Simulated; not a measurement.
**AgBr (Fm-3m): from the cell to its phonons**

Aim: the vibrations of AgBr (Fm-3m), their spectra, and whether the structure is stable.

Method: DFT PBE, scalar-relativistic, plane waves, PAW.

Report form: the programs' logs are mostly left out.

The database entry behind the starting cell differs from later determinations by our own check (about 0.6 % short of the room-temperature cell), so it need not match the best structure at ambient conditions.

## (1) Starting point

Symmetry: Fm-3m, No. 225, cubic system. Conventional cell: a = 5.740 Å, b = 5.740 Å, c = 5.740 Å, α = 90.00°, β = 90.00°, γ = 90.00°. Nearest to Ag lie 6 Br at 2.87 Å. Nearest to Br lie 6 Ag at 2.87 Å. Farther neighbours and most contacts between anions are not listed.

## (2) Bringing the structure to rest

The cell and atoms are relaxed, since residual forces and stress would shift the frequencies.

File input.yaml:

```yaml
crystal:
  lattice:
    - [0.0, 2.87015, 2.87015]
    - [2.87015, 0.0, 2.87015]
    - [2.87015, 2.87015, 0.0]
  atoms:
    - { symbol: Ag, position: [0.0, 0.0, 0.0] }
    - { symbol: Br, position: [0.5, 0.5, 0.5] }
kpoints:
  mp_grid: { grid: [8, 8, 8] }
hamiltonian:
  xc: pbe
scf:
  occupations: { method: gaussian, width: 0.02 }
output:
  forces: true
  stress: true
  eigenvalues: true
  write_density: true
  write_potential: true
  elf: true
  volumetric_format: npy
relax:
  adjacent_minimum: "off"
  f_tol: 0.005
  max_steps: 80
  cell: { stress_tol: 0.05 }
```

On the command line:

```
dft run input.yaml --threads 4 --pin off --max-ram 7168MiB --backend cpu --events-out ev --progress --plain --runs-dir out
```

Wall time 1.8 s (4 threads of Arm Neoverse V2, shared host); peak memory 0.34 GiB; 6 s of CPU time.

The steps of the relaxation:

| step | energy less that of the first step (eV) | largest force component (eV/Å) | pressure (GPa) | volume (Å³) |
| --- | --- | --- | --- | --- |
| 1 | 0.0000 | 0.0000 | 2.32 | 47.29 |
| 2 | -0.0163 | 0.0000 | -0.33 | 50.27 |
| 3 | -0.0169 | 0.0000 | -0.04 | 49.88 |
| 4* | -0.0174 | 0.0000 | -0.05 | 49.88 |

Relaxation steps marked * repeat the geometry before them on a plane-wave basis chosen anew for their cell, so energy and pressure can jump there.

Forces are held to the 48 operations that the run works with; a distortion that breaks them can't arise in this run.

| conventional cell, symmetrised | before | after | change |
| --- | --- | --- | --- |
| a (Å) | 5.740 | 5.843 | +1.8 % |
| b (Å) | 5.740 | 5.843 | +1.8 % |
| c (Å) | 5.740 | 5.843 | +1.8 % |
| volume (Å³/atom) | 23.64 | 24.94 | +5.5 % |

Final coordinates:

```cif
data_structure
_symmetry_space_group_name_H-M 'P 1'
_symmetry_Int_Tables_number 1
_cell_length_a 4.1319
_cell_length_b 4.1319
_cell_length_c 4.1319
_cell_angle_alpha 60.000
_cell_angle_beta 60.000
_cell_angle_gamma 60.000
_cell_volume 49.88
loop_
_atom_site_label
_atom_site_type_symbol
_atom_site_fract_x
_atom_site_fract_y
_atom_site_fract_z
_atom_site_occupancy
Ag1 Ag 0.00000 0.00000 0.00000 1
Br2 Br 0.50000 0.50000 0.50000 1
```

This step gave:

| Property | Result |
| --- | --- |
| pressure | -0.04726 GPa |
| gap on the k-mesh | 0.6888 eV |
| volume per atom | 24.94 Å³ |
| direct gap on mesh | 2.434 eV |

Electrostatic potential energy in the ac plane of the conventional cell at fractional y = 0.000, with atoms of Ag and Br within 0.2 Å of it. With pseudopotentials it is smooth inside the atoms' cores, unlike the true potential.

Ten even steps from '_' (-68 eV) to '@' (12 eV), each cell a mean:
```
==++##@@@@%%==____..##@@@@%%**==
++**%%@@@@@@##==--++%%@@@@@@##**
%%%%@@@@@@@@@@%%%%@@@@@@@@@@@@%%
@@@@@@@@@@@@@@@@@@@@@@@@@@@@@@@@
@@@@@@@@@@@@@@@@@@@@@@@@@@@@@@@@
**%%@@@@@@@@%%####%%@@@@@@@@%%##
..--%%@@@@%%**++++**%%@@@@@@++..
__..**@@@@%%++====++##@@@@%%--__
__..##@@@@%%**====++##@@@@%%==__
--++%%@@@@@@##**++**%%@@@@@@##==
%%@@@@@@@@@@@@%%%%%%@@@@@@@@@@%%
@@@@@@@@@@@@@@@@@@@@@@@@@@@@@@@@
@@@@@@@@@@@@@@@@@@@@@@@@@@@@@@@@
##%%@@@@@@@@%%##**%%@@@@@@@@%%##
++**%%@@@@@@++....--%%@@@@%%**++
==++##@@@@%%--____..**@@@@%%++==
```
Columns run along a (5.8 Å; values clipped at the 3rd and 97th percentile), rows up along c (5.8 Å), edges of the conventional cell, whose origin can differ from the input's. Atoms in or near the plane, at fractional coordinates: Ag at (0.00, 0.00), Ag at (0.50, 0.50), Br at (0.50, 0.00), Br at (0.00, 0.50).

ELF in the ac plane of the conventional cell at fractional y = 0.000, with atoms of Ag and Br within 0.2 Å of it. It is the smooth field of the valence electrons, not physical close to the nuclei.

Ten even steps from '_' (0.04) to '@' (0.84), each cell a mean:
```
%%**--..--@@%%::..**@@**..::++##
**==::__--%%@@%%%%@@@@++....--++
::::..__..++%%@@@@%%**--____..::
....______..----==--::______....
****==..______......______--++**
@@@@%%==__..::--==--..__::**@@@@
==%%@@**..::==**##++--..--%%@@**
__==@@**..::**%%@@##==..==@@%%..
..**@@**..::++##%%**--..--@@%%::
%%@@@@++....--++**==::__--%%@@%%
@@%%**--____..::::::..__..++%%@@
==--::______........______..----
....______--++******==..______..
==--..__::**@@@@@@@@%%==__..::--
##++--..--%%@@**==%%@@**..::==**
@@##==..==@@%%..__==@@**..::**%%
```
Columns run along a (5.8 Å), rows up along c (5.8 Å), edges of the conventional cell, whose origin can differ from the input's. Atoms in or near the plane, at fractional coordinates: Ag at (0.00, 0.00), Ag at (0.50, 0.50), Br at (0.50, 0.00), Br at (0.00, 0.50).

Valence density in the ac plane of the conventional cell at fractional y = 0.000, with atoms of Ag and Br within 0.2 Å of it. It is the smooth field of the valence electrons, not physical close to the nuclei.

Ten steps, logarithmic in the rise over the least value, from '_' (0 e/Å³) to '@' (18 e/Å³), each cell a mean:
```
@@%%==....::==--::==--::..--**@@
##++--..__::--====--::..__..==**
--::..____..::::--::..______..--
....__________......__________..
::..________........________..::
----::____..--==++--..____..::--
--==--....::++%%%%##--....::--==
..----::..--##@@@@%%++....--==::
::==--::..--**@@@@%%==....::==--
==--::..__..==**##++--..__::--==
--::..______..----::..____..::::
....__________......__________..
....________..::::..________....
++--..____..::------::____..--==
%%##--....::--==--==--....::++%%
@@%%++....--==::..----::..--##@@
```
Columns run along a (5.8 Å), rows up along c (5.8 Å), edges of the conventional cell, whose origin can differ from the input's. Atoms in or near the plane, at fractional coordinates: Ag at (0.00, 0.00), Ag at (0.50, 0.50), Br at (0.50, 0.00), Br at (0.00, 0.50).

In this step the volume went from 23.64 to 24.94 Å³/atom.

## (3) Tight relaxation

Phonons need a cell at rest on their own settings, so the relaxation is repeated with tight tolerances on forces and stress on the k mesh and occupations of the first response run.

File input.yaml:

```yaml
crystal:
  lattice:
    - [0.0, 2.921661281, 2.921661281]
    - [2.921661281, 0.0, 2.921661281]
    - [2.921661281, 2.921661281, 0.0]
  atoms:
    - { symbol: Ag, position: [0.0, 0.0, 0.0] }
    - { symbol: Br, position: [0.5, 0.5, 0.5] }
kpoints:
  mp_grid: { grid: [8, 8, 8] }
hamiltonian:
  xc: pbe
scf:
  occupations: { method: fixed }
output:
  forces: true
  stress: true
  eigenvalues: true
relax:
  adjacent_minimum: "off"
  f_tol: 0.001
  max_steps: 60
  cell: { stress_tol: 0.01 }
```

It took 1.3 s on 4 threads; peak memory 0.33 GiB.

Little changed from the start: no atom moved by 0.005 Å and no cell edge by 0.1 %.

Numbers from this step:

```
pressure           : 0.001979 GPa
gap on the k-mesh  : 0.6883 eV
volume per atom    : 24.91 Å³
direct gap on mesh : 2.438 eV
```

The forces vanish by symmetry and the pressure is 0.002 GPa, within the tolerances set. The cell now holds 24.91 Å³/atom.

## (4) Linear response at the zone centre

The zone centre comes first: it holds the modes that light can see, as far as symmetry allows. The response to a homogeneous field gives the Born charges and the dielectric tensor.

input.yaml, the sections that differ from step 3:

```yaml
crystal:
  lattice:
    - [0.0, 2.9204202242, 2.9204202242]
    - [2.9204202242, 0.0, 2.9204202242]
    - [2.9204202242, 2.9204202242, 0.0]
  atoms:
    - { symbol: Ag, position: [0.0, 0.0, 0.0] }
    - { symbol: Br, position: [0.5, 0.5, 0.5] }
output:
  eigenvalues: true
phonons:
  method: dfpt
  dielectric: true
  rigid_motions: translations
# kpoints, hamiltonian, scf: as in step 3
# relax: removed
```

The job ended after 14 s (4 threads; peak memory 0.53 GiB).

This step gave:

```
sum-rule residual before enforcement                    : 1.38e-4 eV/Å²
miss of the charge sum rule                             : 1.82e-4 e
estimated error of the dielectric tensor                : 0.01563
estimated error of the Born charges                     : 0.01949 e
point group                                             : m-3m
highest optical mode at the zone centre (no LO-TO term) : 67.69 cm⁻¹
lowest optical zone-centre mode                         : 67.69 cm⁻¹
mean high-frequency dielectric constant                 : 5.922
largest Born charge (third of the trace)                : 1.545 e
mean static dielectric constant                         : 17.13
top of the zone-centre spectrum with the field          : 115.1 cm⁻¹
```

Without the LO-TO term. Patterns of degenerate modes are one choice out of their space. The modes at Γ (shares of kinetic energy by element, %):

| mode | frequency (cm⁻¹) | symmetry | Ag % | Br % |
| --- | --- | --- | --- | --- |
| 1 | 0.0 | acoustic | 57 | 43 |
| 2 | 0.0 | acoustic | 57 | 43 |
| 3 | 0.0 | acoustic | 57 | 43 |
| 4 | 67.7 | T1u | 43 | 57 |
| 5 | 67.7 | T1u | 43 | 57 |
| 6 | 67.7 | T1u | 43 | 57 |

Displacements in mode 6 (67.7 cm⁻¹), the largest set to 1:
```
Ag1  0.00 -0.74  0.00
Br2  0.00  1.00  0.00
```

Optical modes at the zone centre, without and with the macroscopic field of the longitudinal modes; each column is sorted by frequency, so a row need not hold one and the same mode. Modes with and without the field, by row:

| rank among optical modes | no field (cm⁻¹) | q along (1, 0, 0) (cm⁻¹) |
| --- | --- | --- |
| 1 | 67.7 | 67.7 |
| 2 | 67.7 | 67.7 |
| 3 | 67.7 | 115.1 |

Born charge (rows field, columns displacement) (e), principal values of the symmetric part by kind of site:

| atom | atoms with these values | low | middle | high | mean |
| --- | --- | --- | --- | --- | --- |
| Ag1 | 1 | 1.54 | 1.54 | 1.54 | 1.54 |
| Br2 | 1 | -1.54 | -1.54 | -1.54 | -1.54 |

In full for Ag1:

```
1.54 0.00 0.00
0.00 1.54 0.00
0.00 0.00 1.54
```

High-frequency dielectric tensor:

```
5.92 0.00 0.00
0.00 5.92 0.00
0.00 0.00 5.92
```

Static dielectric tensor (ions relaxed, fixed cell):

```
17.13  0.00  0.00
 0.00 17.13  0.00
 0.00  0.00 17.13
```

Transverse modes. Infrared lines, with heights relative to the strongest:

| position (cm⁻¹) | label | relative intensity |
| --- | --- | --- |
| 68 | T1u | 100 |

Before it was imposed, the acoustic sum rule was missed by 1.4e-4 eV/Å² and the charge sum rule by 1.8e-4 e. Small misses are needed for a sound result but don't prove that mesh and cutoff are converged. The lowest optical mode is real, 67.7 cm⁻¹.

## (5) Response at finite wavevector

Stability and thermal properties need the whole zone. Linear response on a 4×4×4 q mesh gives force constants as far as a supercell of that size would, and the tensors from the zone-centre run are typed in so that the long-range dipole term is interpolated apart.

input.yaml, the sections that differ from step 4:

```yaml
phonons:
  method: dfpt
  qmesh: [4, 4, 4]
  temperatures: { t_max: 1000, t_step: 50 }
  qpath:
    path:
      - [[0.0, 0.0, 0.0], [0.5, 0.0, 0.5], [0.625, 0.25, 0.625]]
      - [[0.375, 0.375, 0.75], [0.0, 0.0, 0.0], [0.5, 0.5, 0.5], [0.5, 0.25, 0.75], [0.5, 0.0, 0.5]]
    npoints: 10
  non_analytic_term:
    high_frequency_dielectric_tensor: [[5.9223, 0.0, 0.0], [0.0, 5.9223, 0.0], [0.0, 0.0, 5.9223]]
    born_effective_charges:
      - { species: Ag, tensor: [[1.545, 0.0, 0.0], [0.0, 1.545, 0.0], [0.0, 0.0, 1.545]] }
      - { species: Br, tensor: [[-1.545, 0.0, 0.0], [0.0, -1.545, 0.0], [0.0, 0.0, -1.545]] }
    source: "zone-centre run at this cell"
# crystal, kpoints, hamiltonian, scf, output: as in step 4
```

The job ended after 87 s (4 threads; peak memory 1.1 GiB; 5.7 min of CPU time).

Numbers from this step:

```
sum-rule residual before enforcement                    : 3.86e-5 eV/Å²
lowest frequency on the path                            : 0 cm⁻¹
highest frequency on the path or at a solved wavevector : 119.3 cm⁻¹
mean frequency                                          : 66.1 cm⁻¹
Debye temperature (second moment)                       : 134 K
logarithmic mean frequency                              : 59.2 cm⁻¹
lowest mode on the q mesh (acoustic modes at Γ apart)   : 14.3 cm⁻¹
zero-point energy per atom                              : 12.29 meV
heat capacity at 300 K                                  : 24.70 J/(mol atoms K)
vibrational entropy at 300 K                            : 56.46 J/(mol atoms K)
```

Frequencies (cm⁻¹) solved at each irreducible wavevector; negative means imaginary. Frequencies by wavevector, by row:

| q in reciprocal lattice units | star | mode 1 | mode 2 | mode 3 | mode 4 | mode 5 | mode 6 |
| --- | --- | --- | --- | --- | --- | --- | --- |
| 0 0 0 | 1 | 0 | 0 | 0 | 67.7 | 67.7 | 67.7 |
| 0 0 0.25 | 8 | 24.2 | 24.2 | 60 | 60 | 62.1 | 118.1 |
| 0 0 -0.5 | 4 | 14.3 | 14.3 | 54.6 | 54.6 | 88.8 | 119 |
| 0 0.25 0.25 | 6 | 24.1 | 24.1 | 68.1 | 80.3 | 80.3 | 99.8 |
| 0 0.25 -0.5 | 24 | 36.3 | 48.2 | 62.7 | 72.7 | 84 | 113.9 |
| 0 0.25 -0.25 | 12 | 22.4 | 34 | 54.9 | 77.4 | 93.3 | 108 |
| 0 -0.5 -0.5 | 3 | 30.5 | 30.5 | 44.8 | 91.5 | 91.5 | 115.3 |
| 0.25 -0.5 -0.25 | 6 | 39.4 | 39.4 | 65.6 | 80.9 | 104.3 | 104.3 |

Interpolated from a 4×4×4 q mesh, with the LO-TO term (at Γ the limit along the path; where Γ stands inside the path, tables give the limit on arrival). Phonon branches along the path, in cm⁻¹:

| point | branch 1 | branch 2 | branch 3 | branch 4 | branch 5 | branch 6 |
| --- | --- | --- | --- | --- | --- | --- |
| Γ | 0 | 0 | 0 | 68 | 68 | 115 |
| halfway | 24 | 24 | 68 | 80 | 80 | 100 |
| X | 30 | 30 | 45 | 92 | 92 | 115 |
| halfway | 34 | 41 | 44 | 87 | 95 | 114 |
| U | 38 | 42 | 59 | 75 | 102 | 109 |
| jump to K | 38 | 42 | 59 | 75 | 102 | 109 |
| halfway | 21 | 29 | 53 | 70 | 83 | 111 |
| Γ | 0 | 0 | 0 | 68 | 68 | 115 |
| halfway | 24 | 24 | 60 | 60 | 62 | 118 |
| L | 14 | 14 | 55 | 55 | 89 | 119 |
| halfway | 37 | 48 | 59 | 73 | 82 | 115 |
| W | 39 | 39 | 66 | 81 | 104 | 104 |
| halfway | 34 | 44 | 49 | 88 | 95 | 112 |
| X | 30 | 30 | 45 | 92 | 92 | 115 |

The phonon density of states has structure finer than the step of the table below, so its rows give means over 5 cm⁻¹, whole bins alone (the curve runs from 0.5 to 120 cm⁻¹). Peaks (cm⁻¹: height): 38.5: 0.104, 43.5: 0.0820, 54.5: 0.142, 74.5: 0.106, 81.5: 0.0765, 111.5: 0.116.

Tetrahedra on a 20×20×20 mesh, mean over bins of 1 cm-1. Interpolated from a 4×4×4 q mesh. The phonon density of states by wavenumber; means over each step:

| wavenumber (cm⁻¹) | phonon density of states (1/cm⁻¹/cell) |
| --- | --- |
| 5 | 4.3e-4 |
| 10 | 0.00213 |
| 15 | 0.00723 |
| 20 | 0.0264 |
| 25 | 0.0520 |
| 30 | 0.0704 |
| 35 | 0.0910 |
| 40 | 0.0732 |
| 45 | 0.0695 |
| 50 | 0.0298 |
| 55 | 0.0979 |
| 60 | 0.0658 |
| 65 | 0.0603 |
| 70 | 0.0612 |
| 75 | 0.0860 |
| 80 | 0.0644 |
| 85 | 0.0507 |
| 90 | 0.0365 |
| 95 | 0.0311 |
| 100 | 0.0226 |
| 105 | 0.0179 |
| 110 | 0.0957 |
| 115 | 0.0725 |

The partial phonon density of states has structure finer than the step of the table below, so its rows give means over 5 cm⁻¹, whole bins alone (the curve runs from -10 to 133 cm⁻¹). Peaks (cm⁻¹: height): Ag 36.7: 0.0576, 54.7: 0.0724, 74.4: 0.0521, 112.2: 0.0115; Br 25.9: 0.0352, 78.0: 0.0318, 111.3: 0.0823.

Phonopy on the run's constants, 17x17x17 mesh, Gaussian sigma 2.0 cm-1. Interpolated from a 4×4×4 q mesh. Partial phonon density of states against wavenumber; means over each step; values in 1/cm⁻¹/cell:

| wavenumber (cm⁻¹) | Ag | Br |
| --- | --- | --- |
| -5 | 6.6e-6 | 5.1e-6 |
| 0 | 5.9e-5 | 4.4e-5 |
| 5 | 3.5e-4 | 2.6e-4 |
| 10 | 0.00127 | 0.00119 |
| 15 | 0.00360 | 0.00691 |
| 20 | 0.00890 | 0.0165 |
| 25 | 0.0203 | 0.0323 |
| 30 | 0.0390 | 0.0306 |
| 35 | 0.0550 | 0.0316 |
| 40 | 0.0515 | 0.0256 |
| 45 | 0.0468 | 0.0166 |
| 50 | 0.0397 | 0.00825 |
| 55 | 0.0656 | 0.0166 |
| 60 | 0.0434 | 0.0240 |
| 65 | 0.0366 | 0.0232 |
| 70 | 0.0402 | 0.0250 |
| 75 | 0.0497 | 0.0297 |
| 80 | 0.0361 | 0.0306 |
| 85 | 0.0203 | 0.0291 |
| 90 | 0.00951 | 0.0288 |
| 95 | 0.00554 | 0.0249 |
| 100 | 0.00335 | 0.0191 |
| 105 | 0.00323 | 0.0261 |
| 110 | 0.00927 | 0.0720 |
| 115 | 0.00902 | 0.0621 |
| 120 | 0.00192 | 0.0178 |
| 125 | 3.5e-5 | 4.2e-4 |
| 130 | 0 | 0 |

Second derivatives of the energy by pair, one row for each kind of neighbour of each atom listed. Each entry sums the pair over the periodic images of the supercell that the q mesh stands for, and in a polar crystal it holds the long-range dipole part too. Force constants by pair, by row:

| atom | neighbour | distance (Å) | third of the trace (eV/Å²) | along the pair's line (eV/Å²) |
| --- | --- | --- | --- | --- |
| Ag1 | itself | 0 | 1.456 | – |
| Ag1 | Br | 2.92 | -0.1894 | -0.5184 |
| Ag1 | Ag | 4.13 | -0.0016 | -0.1867 |
| Ag1 | Br | 5.058 | -0.005 | 0.0618 |
| Ag1 | Ag | 5.841 | -0.0647 | -0.2005 |
| Ag1 | Br | 6.53 | 0.0107 | 0.062 |
| Ag1 | Ag | 7.154 | -0.0031 | -0.0285 |
| Br2 | itself | 0 | 1.962 | – |
| Br2 | Ag | 2.92 | -0.1894 | -0.5184 |
| Br2 | Br | 4.13 | -0.0923 | -0.5367 |
| Br2 | Ag | 5.058 | -0.005 | 0.0618 |
| Br2 | Br | 5.841 | 0.0577 | 0.067 |
| Br2 | Ag | 6.53 | 0.0107 | 0.062 |
| Br2 | Br | 7.154 | -0.007 | -0.034 |

Harmonic thermodynamic functions per atom, from the density of states. Interpolated from a 4×4×4 q mesh. Thermodynamic functions, by row:

| T (K) | F_vib (meV/atom) | S (J/mol-atom/K) | C_V (J/mol-atom/K) |
| --- | --- | --- | --- |
| 0 | 12.29 | 0 | 0 |
| 50 | 9.09 | 15.49 | 18.32 |
| 100 | -3 | 30.01 | 22.89 |
| 200 | -43.54 | 46.5 | 24.39 |
| 300 | -97.24 | 56.46 | 24.7 |
| 400 | -159.6 | 63.59 | 24.8 |
| 500 | -228.5 | 69.13 | 24.85 |
| 600 | -302.6 | 73.66 | 24.88 |
| 700 | -380.9 | 77.5 | 24.9 |
| 800 | -463 | 80.82 | 24.91 |
| 900 | -548.4 | 83.76 | 24.91 |
| 1000 | -636.5 | 86.38 | 24.92 |

Harmonic mean-square displacement, third of the trace. Interpolated from a 4×4×4 q mesh. Mean square displacements, by row:

| T (K) | Ag1 U_eq (Å²) | Br2 U_eq (Å²) |
| --- | --- | --- |
| 0 | 0.00323 | 0.00375 |
| 100 | 0.01182 | 0.01419 |
| 300 | 0.03448 | 0.04126 |
| 600 | 0.06878 | 0.08226 |

Symmetry leaves 8 wavevectors to solve. The lowest mode among them, the acoustic zeros apart, lies at q = (0, 0, -0.5) and is real, 14.3 cm⁻¹.

## (6) Summary of results

```yaml
space_group_after_relaxation_within_0p01_a: Fm-3m
volume_per_atom: 24.9 Å³
gap_on_the_k_mesh: 0.688 eV
highest_optical_mode_at_the_zone_centre_no_lo_to_term: 67.7 cm⁻¹
top_of_the_zone_centre_spectrum_with_the_field: 115 cm⁻¹
lowest_optical_zone_centre_mode: 67.7 cm⁻¹
mean_high_frequency_dielectric_constant: 5.92
mean_static_dielectric_constant: 17.1
largest_born_charge_third_of_the_trace: 1.54 e
lowest_mode_on_the_q_mesh_acoustic_modes_at_gamma_apart: 14.3 cm⁻¹
highest_frequency_on_the_path_or_at_a_solved_wavevector: 119 cm⁻¹
zero_point_energy_per_atom: 12.3 meV
heat_capacity_at_300_k: 24.7 J/(mol atoms K)
vibrational_entropy_at_300_k: 56.5 J/(mol atoms K)
debye_temperature_second_moment: 134 K
imaginary_modes_on_the_4x4x4_q_mesh: none
```

The structure is a minimum as far as tested: no mode is imaginary at the 8 irreducible wavevectors of the 4×4×4 mesh, and the softest away from the acoustic zeros lies at 14 cm⁻¹. Without the field, the optical modes at Γ form one degenerate level at 68 cm⁻¹. With the macroscopic field of the longitudinal modes the top of the zone-centre spectrum lies at 115 cm⁻¹, against 68 cm⁻¹ without it. Lattice motion raises the mean dielectric constant from 5.922 to 17.13. The strongest infrared line is at 68 cm⁻¹. These are harmonic frequencies at zero temperature: anharmonic shifts, linewidths and thermal expansion are left out.

[Logs are printed without paths, hosts, clocks, repeated set-up lines and the standing remarks that a program may print on its own settings, such as how far it seeks lower states.]

[Hosts, paths, dates, database ids (printed as entryN), source tags and the programs' standing remarks are cut or masked in the printed files.]
